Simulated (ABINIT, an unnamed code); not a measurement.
## AlAs (F-43m): one start, several treatments of the self-energy

Aim: compare treatments of exchange, screening and correlation for the gap of AlAs (F-43m).

Program: ABINIT 10.8.3. Level of theory: PBE and many-body steps on it, plane waves. Results are calculated unless marked as measured.

**Experimental background.**

- Gap 3.018 eV: lowest direct gap at Gamma; earlier measurement quoted from literature, technique not stated; 300 K; bulk crystal (pure AlAs, literature value used as model input) (quoted in “Simultaneous Measurement of Mid-Infrared Refractive Indices in Thin-Film Heterostructures: Methodology and Results for GaAs/AlGaAs”, 2023, arxiv:2301.08293).

Most raw output is cut from this account.

## Step 1: Starting point

The structure is cubic, space group F-43m (No. 216). Conventional cell: a = 5.661 Å, b = 5.661 Å, c = 5.661 Å, α = 90.00°, β = 90.00°, γ = 90.00°. Al has 4 As at 2.45 Å nearest. Nearest to As lie 4 Al at 2.45 Å. Farther neighbours are not listed.

The cell and positions come from the Crystallography Open Database and are kept as given unless a step says otherwise.

## Step 2: Empty states on the mesh, 6×6×6 mesh, 424 bands

This step: ABINIT 10.8.3; DFT, PBE, plane waves, norm-conserving pseudopotentials.

The sums over transitions need many empty states on a uniform mesh; this step solves for them.

run.abi

```
acell 3*1.0 Angstrom
rprim 
  0.000000000000 2.830400000000 2.830400000000
  2.830400000000 0.000000000000 2.830400000000
  2.830400000000 2.830400000000 -0.000000000000
ntypat 2
znucl 13 33
natom 2
typat 1 2
xred 
  0.000000000000 0.000000000000 0.000000000000
  0.250000000000 0.250000000000 0.250000000000
pp_dirpath "pseudos"
pseudos "Al.upf, As.upf"
ecut 38
ngkpt 6 6 6
nshiftk 1
shiftk 0 0 0
kptopt 1
chksymbreak 0
irdden 1
istwfk *1
nband 424
prtvol 0
optdriver 6
gwr_task "HDIAGO"
paral_kgb 0
occopt 1
indata_prefix "in"
outdata_prefix "out"
tmpdata_prefix "tmp"
```

On the command line:

```console
$ OMP_NUM_THREADS=1 mpirun -n 4 abinit run.abi > log
```

It took 2.2 min on 4 MPI ranks of Arm Neoverse V1, shared host; peak memory 2.8 GiB.

This step gave:

```
gap                                                           : 1.436 eV
k of the valence top                                          : 0, 0, 0
k of the conduction bottom                                    : 0.5, 0.5, 0
least direct gap                                              : 2.045 eV
k points computed                                             : 16
lowest point of the top converged band, above the valence top : 236.7813 eV
```

On this mesh the gap is 1.436 eV.

The density comes from a self-consistent run that is not shown.

## Step 3: Screening, 6×6×6 mesh, 175 bands, screening to 212.2 eV

The RPA dielectric matrix is built and inverted for each q.

This step: RPA screening on PBE, plane waves, norm-conserving pseudopotentials.

Edit run.abi of step 2 so:

```diff
@@ -20,10 +20,11 @@
 chksymbreak 0
-irdden 1
 istwfk *1
-nband 424
-prtvol 0
-optdriver 6
-gwr_task "HDIAGO"
-paral_kgb 0
 occopt 1
+irdwfk 1
+optdriver 3
+nband 175
+ecuteps 7.8
+inclvkb 2
+awtr 1
+symchi 1
 indata_prefix "in"
```

Elapsed: 5.3 min, on 4 MPI ranks; peak memory 2.3 GiB.

This step gave:

- ε∞ with local fields, on this mesh, along the program's q direction: 10.14
- the same without local fields: 11.50
- plasma frequency: 23.39 eV
- plane waves in the screening matrix: 331

Local fields lower ε∞ by 12 %.

## Step 4: G0W0, Godby-Needs plasmon pole

The self-energy is evaluated for the states that the input lists, and the levels follow from it, in one-shot runs by the linearised quasiparticle equation.

This step: G0W0 on PBE, plane waves, norm-conserving pseudopotentials.

Edit run.abi of step 3 so:

```diff
@@ -23,8 +23,17 @@
 irdwfk 1
-optdriver 3
+optdriver 4
 nband 175
+gwcalctyp 0
+ecutsigx 38
+symsigma 1
+nkptgw 2
+kptgw 
+  0.0000000000 0.0000000000 0.0000000000
+  0.5000000000 0.5000000000 0.0000000000
+bdgw 
+  7 13
+  8 11
 ecuteps 7.8
-inclvkb 2
-awtr 1
-symchi 1
+irdscr 1
+ppmodel 1
 indata_prefix "in"
```

The job ended after 57 s (4 MPI ranks; peak memory 2.4 GiB; 3.8 min of CPU time).

This step gave:

```yaml
g0w0_gap_on_the_points_computed: 2.517 eV
starting_gap_on_the_mesh: 1.436 eV
k_of_the_valence_top: 0, 0, 0
k_of_the_conduction_bottom: 0.5, 0.5, 0
z_at_the_valence_top: 0.782
z_at_the_conduction_bottom: 0.8
least_direct_g0w0_gap_on_the_computed_points: 3.101 eV
```

The gap on the mesh goes from 1.44 eV to 2.52 eV, a correction of +1.08 eV.

## Step 5: G0W0, von der Linden-Horsch plasmon pole

Edit run.abi of step 4 so:

```diff
@@ -37,3 +37,3 @@
 irdscr 1
-ppmodel 1
+ppmodel 3
 indata_prefix "in"
```

Wall time 21 s (4 MPI ranks); peak memory 2.2 GiB; 83 s of CPU time.

This step gave:

```yaml
g0w0_gap_on_the_points_computed: 2.569 eV
starting_gap_on_the_mesh: 1.436 eV
k_of_the_valence_top: 0, 0, 0
k_of_the_conduction_bottom: 0.5, 0.5, 0
z_at_the_valence_top: 0.848
z_at_the_conduction_bottom: 0.868
least_direct_g0w0_gap_on_the_computed_points: 3.161 eV
```

Against G0W0 in ABINIT (6×6×6 mesh, 175 bands, screening to 212.2 eV, Godby-Needs plasmon pole), the gap moves by +0.052 eV.

## Step 6: G0W0, Hybertsen-Louie plasmon pole

Edit run.abi of step 5 so:

```diff
@@ -37,3 +37,3 @@
 irdscr 1
-ppmodel 3
+ppmodel 2
 indata_prefix "in"
```

Run time: 55 s. Hardware: 4 MPI ranks; peak memory 2.3 GiB; 3.7 min of CPU time.

This step gave:

| Property | Result |
| --- | --- |
| G0W0 gap on the points computed | 2.634 eV |
| starting gap on the mesh | 1.436 eV |
| k of the valence top | 0, 0, 0 |
| k of the conduction bottom | 0.5, 0.5, 0 |
| least direct G0W0 gap on the computed points | 3.069 eV |

Against G0W0 in ABINIT (6×6×6 mesh, 175 bands, screening to 212.2 eV, Godby-Needs plasmon pole), the gap moves by +0.117 eV.

## Step 7: One-shot COHSEX

This step: one-shot COHSEX on PBE, plane waves, norm-conserving pseudopotentials.

Edit run.abi of step 6 so:

```diff
@@ -25,3 +25,3 @@
 nband 175
-gwcalctyp 0
+gwcalctyp 7
 ecutsigx 38
@@ -37,3 +37,2 @@
 irdscr 1
-ppmodel 2
 indata_prefix "in"
```

Elapsed: 4.2 s, on 4 MPI ranks; peak memory 1.1 GiB.

Numbers from this step:

| Quantity | Value |
| --- | --- |
| quasiparticle gap on the points computed | 3.222 eV |
| starting gap on the mesh | 1.436 eV |
| k of the valence top | 0, 0, 0 |
| k of the conduction bottom | 0.5, 0.5, 0 |
| least direct quasiparticle gap on the computed points | 3.479 eV |

Against G0W0 in ABINIT (6×6×6 mesh, 175 bands, screening to 212.2 eV, Godby-Needs plasmon pole), the gap moves by +0.705 eV.

## Step 8: One-shot Hartree-Fock

This step: one-shot Hartree-Fock on PBE, plane waves, norm-conserving pseudopotentials.

Edit run.abi of step 7 so:

```diff
@@ -24,4 +24,4 @@
 optdriver 4
-nband 175
-gwcalctyp 7
+nband 13
+gwcalctyp 5
 ecutsigx 38
@@ -35,4 +35,4 @@
   8 11
-ecuteps 7.8
-irdscr 1
+ixc_sigma 40
+fftgw 31
 indata_prefix "in"
```

It took 3.6 s on 4 MPI ranks; peak memory 0.79 GiB.

Numbers from this step:

```yaml
quasiparticle_gap_on_the_points_computed: 7.675 eV
starting_gap_on_the_mesh: 1.436 eV
k_of_the_valence_top: 0, 0, 0
k_of_the_conduction_bottom: 0.5, 0.5, 0
least_direct_quasiparticle_gap_on_the_computed_points: 8.363 eV
```

Against G0W0 in ABINIT (6×6×6 mesh, 175 bands, screening to 212.2 eV, Godby-Needs plasmon pole), the gap moves by +5.158 eV.

## Step 9: The runs together

Times are wall times on 4 MPI ranks of Arm Neoverse V1, shared host, good to a factor of about two. A run's time includes the screening step that it read.

```
                                     run   mesh  bands  screening cutoff (eV)  DFT gap (eV)  gap on the mesh (eV)  direct (eV)  ε∞ used     time
          G0W0, Godby-Needs plasmon pole  6×6×6    175                  212.2         1.436                 2.517        3.101    10.14  6.3 min
G0W0, von der Linden-Horsch plasmon pole  6×6×6    175                  212.2         1.436                 2.569        3.161    10.14  5.7 min
      G0W0, Hybertsen-Louie plasmon pole  6×6×6    175                  212.2         1.436                 2.634        3.069    10.14  6.3 min
                         one-shot COHSEX  6×6×6    175                  212.2         1.436                 3.222        3.479    10.14  5.4 min
                   one-shot Hartree-Fock  6×6×6      -                      -         1.436                 7.675        8.363        -    3.6 s
```

## Step 10: Outcome

| Quantity | Value |
| --- | --- |
| G0W0, Godby-Needs plasmon pole | 2.517 eV |
| G0W0, von der Linden-Horsch plasmon pole | 2.569 eV |
| G0W0, Hybertsen-Louie plasmon pole | 2.634 eV |
| one-shot COHSEX | 3.222 eV |
| one-shot Hartree-Fock | 7.675 eV |
| known limits | not at the basis limit; exchange with frozen shells missing; no spin-orbit coupling |

G0W0, von der Linden-Horsch plasmon pole: +0.052 eV against G0W0, Godby-Needs plasmon pole. G0W0, Hybertsen-Louie plasmon pole: +0.117 eV against G0W0, Godby-Needs plasmon pole. One-shot COHSEX: +0.705 eV against G0W0, Godby-Needs plasmon pole. One-shot Hartree-Fock: +5.158 eV against G0W0, Godby-Needs plasmon pole. Bare exchange alone opens the gap to 7.68 eV; against G0W0, correlation takes back 5.16 eV. Static COHSEX lies above G0W0: it lacks the factor Z and overstates the Coulomb hole of the filled states. Against experiment, by G0W0, Godby-Needs plasmon pole: the direct gap of 3.10 eV lies +0.08 eV from the measured 3.018 eV (direct, 300 K, quoted 2023). An exciton line or allowed optical edge lies below the quasiparticle gap by the binding energy; a forbidden edge can push the onset above it. These are gaps on the mesh, at modest bands and cutoff. The calculation has static nuclei and no excitons; a measured gap holds zero-point and thermal motion, which mostly lowers it. Bands and cutoff are finite, so the gap is not at the basis limit. The miss can reach some tenths of an eV and take either sign; the mesh is an error of its own. In the G0W0 runs levels were corrected at 2 k points alone, so a gap called «on the mesh» is the least over those, and an edge elsewhere would be missed. The norm-conserving file of at least one element keeps a d shell over frozen s and p shells of the same row. Exchange with those shells is missing from the self-energy, an error of 0.3 to 0.9 eV in cases checked, whose sign depends on which edge lies on those atoms. The many-body steps are scalar-relativistic: spin-orbit coupling is not in them.

[Paths, hosts, dates, memory and timing lines, banners, echoed tables and standing remarks are left out of the program output.]

[Logs are printed without paths, hosts, clocks, repeated set-up lines and the standing remarks that a program may print on its own settings, such as how far it seeks lower states.]

[Runs of the session that timed out or met a known fault of the program may be left out.]

[Hosts, paths, dates, database ids (printed as entryN), source tags and the programs' standing remarks are cut or masked in the printed files.]

[G0W0 gaps are taken among the corrected bands and points alone; a level outside them can change the order at an edge.]

[Where the unnamed code stands beside ABINIT at settings called matched, ABINIT's density can come from a denser mesh and the files from another edition; pairs whose starting gaps differed by over 0.03 eV were left out, so agreement reads better than it is.]
